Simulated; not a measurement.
# GaN (F-43m): N_i (4-fold void), q = −3, part 2 of 2

Aim: the structure, spin and electronic states of N_i (4-fold void) in GaN (F-43m) with charge −3. The model is a cell of 54 host atoms with 1 N put in.

Plane-wave PAW DFT, r2SCAN and HSE06; relaxation and single points of a defect supercell at fixed charge in a uniform background.

So far: The structure; Relaxation, r2SCAN; Single point.

### Step 3. Single point (continued)

Level of this step: plane-wave PAW DFT, r2SCAN; single point of a supercell at fixed charge in a uniform background; PAW set soft_1.

From eigenstates.tsv, first k-point; energies on the run's zero. The participation number counts the atoms that a state is spread over, of 55; bands count from 0.

```csv
spin,band,energy (eV),occupation,participation,largest share on,share
both,241,9.288,2.00,17.8,N18,0.15
both,242,9.680,2.00,24.9,N36,0.09
both,243,9.681,2.00,24.8,N6,0.09
both,244,11.152,2.00,6.1,N55,0.34
both,245,11.223,2.00,6.5,N55,0.32
both,246,11.228,2.00,6.5,N55,0.32
both,247,12.348,0.00,52.5,N12,0.02
both,248,13.628,0.00,38.1,Ga17,0.06
both,249,14.167,0.00,44.4,Ga45,0.05
both,250,14.278,0.00,44.4,Ga45,0.04
both,251,14.279,0.00,44.4,Ga51,0.04
```

Under r2SCAN at the first k-point of a 2×2×2 shifted mesh, the highest filled state is spread over 6 of 55 atoms, and the lowest empty one, 1.12 eV above it, is spread over 53 of 55 atoms.

### Step 4. Levels and charges at this geometry, HSE06

Exact exchange opens the gap and lessens the self-interaction that spreads bound carriers; this run is a single point, since a relaxation would cost many times more. This run also reports how far each state near the gap is spread.

File qm3.hybm/input.yaml:

```yaml
crystal:
  checkpoint: "../qm3.relax.run"
  host: checkpoint
total_charge: -3
basis:
  ecutwfc: 420
  xc_grid: 2
hamiltonian:
  xc: hse06
  pseudopotentials: { kind: paw, paw: { folder: soft_1 } }
kpoints:
  mp_grid: { grid: [2, 2, 2], shift: [0.5, 0.5, 0.5] }
scf:
  occupations: { method: fixed }
  max_iter: 60
output:
  forces: true
  charged_corrections:
    epsilon: 6.0
    static_epsilon: 10.56
    defect_position: [0.166667, 0.833333, 0.833333]
  eigenvalues: true
  eigenstates: { localisation: true }
checkpoint:
  write: "../qm3.hybm.run"
  compress: false
  write_wavefunctions: false
  write_every: 100000
```

Run with:

```bash
$ dft run input.yaml --threads 32 --pin off --max-ram 84787MiB --backend cuda --events-out ev --progress --plain --runs-dir out --max-vram 78GiB
```

Numbers of over 12 decimals in the logs are rounded to 6 here.

The program printed:

```text
[...]
davidson cushion auto → on  (no smearing: the cushion is to keep the highest requested band from converging to the state above it; pin scf.eigensolver.cushion to override)
[...]
Crystal: 55 atoms, lattice volume = 614.353 Å³
Basis set: ecut = 420 eV, 12039 PW (Γ), exchange–correlation on 128×128×128 points (8 copies of the dense FFT grid, shifted against one another)
Bands: 302, of which v1, the nominal top of the filled ones, is band 247 counted from 1 (246 counted from 0)
Symmetry: 1 space group operations
[...]
k-points: 4 of 8 (time reversal used)
[...]
SCF iter   1: F=—  HF=-112888.782488 eV  |Δ(HF+E_count)|=         —  Δρ=1.03e-1  dr2=7.01e1  Hψ=3629
[...]
SCF iter   2: F=—  HF=-112878.221558 eV  |Δ(HF+E_count)|=    1.06e1  Δρ=7.22e-2  dr2=3.14e1  Hψ=3339
[...]
hybrid outer 2: dexx = +1.802e-5 eV, tail = 5.86e-7 eV, Δε = 3.28e-3 eV (about 8.90e-5 eV left of the loop's levels), ΔF = 4.91e-3 eV/Å (tail 8.21e-4)
hybrid SCF converged: 2 outer / 15 inner (+10 warm-up), last move |dexx| = 1.80e-5 eV, tail = 5.86e-7 eV
Stability not checked: this state was not tested for a lower state beside it, because the functional holds exact exchange (a hybrid, or Hartree-Fock), whose exchange loop this test does not read (fock_operator; see scf.lower_state_search)
Free energy (F): -112886.040451 eV
[...]
Internal energy: -112886.040451 eV  (E = F + TS)
E sigma→0 (E₀):  -112886.040451 eV
Fermi energy:    10.923971 eV
[...]
--- Forces (eV/Å), atoms counted from 1 ---
  atom   1  Ga    -0.02168869     0.00068291    -0.00032106
  atom   2  N      0.00935482     0.01394170     0.01387261
  [... 2 atoms left out ...]
  atom   5  Ga    -0.00082487     0.02266364    -0.00099280
  atom   6  N     -0.05931698     0.05947941    -0.05844770
  [... 49 more lines of this table ...]
  max |Σ_I F_I| component: 4.29e-5 eV/Å
[...]
E_corr1          = +3.669272  (monopole, q²α_M/2εL)
[...]
--- Band table (eV) ---
[...]
```

Wall time 13 s (1 × NVIDIA GB200 with 32 threads of Arm Neoverse V2, shared host); peak memory 3.6 GiB.

Under HSE06 at a 2×2×2 shifted mesh the largest force component on this structure is 0.06 eV/Å.

Under HSE06 at the first k-point of a 2×2×2 shifted mesh, the highest filled state is spread over 6 of 55 atoms, and the lowest empty one, 1.87 eV above it, is spread over 53 of 55 atoms.

From the caveats of place-levels on the HSE06 run of this state at a 2×2×2 shifted mesh, each cut to its opening words:

- charge −3: how wide its charge is, is not read beside other atoms or cores, and a band state would take no correction
- charge −3: a band-filling correction moves a carrier to the host's band edge, which changes its energy by -0.237 eV
- charge −3: its alignment with the host at atomic sites is doubtful: the mean over the far sites moves by +0.2287 eV from their farther parts to their nearer, more than [...]

### Step 5. What came out

```json
{
  "charge": "−3",
  "total moment": "none, the run has no spin polarisation",
  "energy gained in the first finished relaxation of this state as set up": "7.14 eV, from the start as set up",
  "largest displacement from the places given at the start (r2SCAN)": "0.32 Å",
  "neighbours of N55 (r2SCAN)": "Ga 2.07, Ga 2.07, Ga 2.08, Ga 2.08, Ga 2.08, Ga 2.08 Å",
  "highest filled state at the first k-point (r2SCAN, 2×2×2 shifted mesh)": "spread over 6 of 55 atoms",
  "lowest empty state at the first k-point (r2SCAN, 2×2×2 shifted mesh)": "1.12 eV above it, spread over 53 of 55 atoms",
  "highest filled state at the first k-point (HSE06, 2×2×2 shifted mesh)": "spread over 6 of 55 atoms",
  "lowest empty state at the first k-point (HSE06, 2×2×2 shifted mesh)": "1.87 eV above it, spread over 53 of 55 atoms"
}
```

In words: At charge −3 the cell relaxes by 7.14 eV from its start (a figure that depends in part on that start) in its first finished relaxation; after the last one (r2SCAN) atoms stand up to 0.32 Å from the places given at the start; at the first k-point (r2SCAN, 2×2×2 shifted mesh) the highest filled state is spread over 6 of 55 atoms and the lowest empty one lies 1.12 eV above it. place-levels (HSE06) holds charge −3 at 0 μB (lowest) and 2 μB (0.13 eV over the lowest), and puts (−2/−3) at 7.85 eV (with band filling) above the valence top, with a gap of 3.00 eV. The energy fell by 7.135 eV from the randomly displaced start; against the sites as typed, N18 ends farthest off, by 0.32 Å, once the mean shift is taken out. Under HSE06 at a 2×2×2 shifted mesh, the place-levels run that reads this state adds a band-filling term of -0.24 eV, which it does where it finds carriers beyond a band edge of the host. What this leaves open (r2SCAN results): r2SCAN makes the gap too small and tends to spread out bound carriers.

[Logs are printed without paths, hosts, clocks, repeated set-up lines and the standing remarks that a program may print on its own settings, such as how far it seeks lower states.]

[Hosts, paths, dates, database ids (printed as entryN), source tags and the programs' standing remarks are cut or masked in the printed files.]

[A defect's name tells the site on which it was built; relaxed atoms can leave that site.]

[For some hosts the program warned that the k-mesh of the response run may be too coarse for force constants and the static dielectric constant; such warnings are not shown here.]
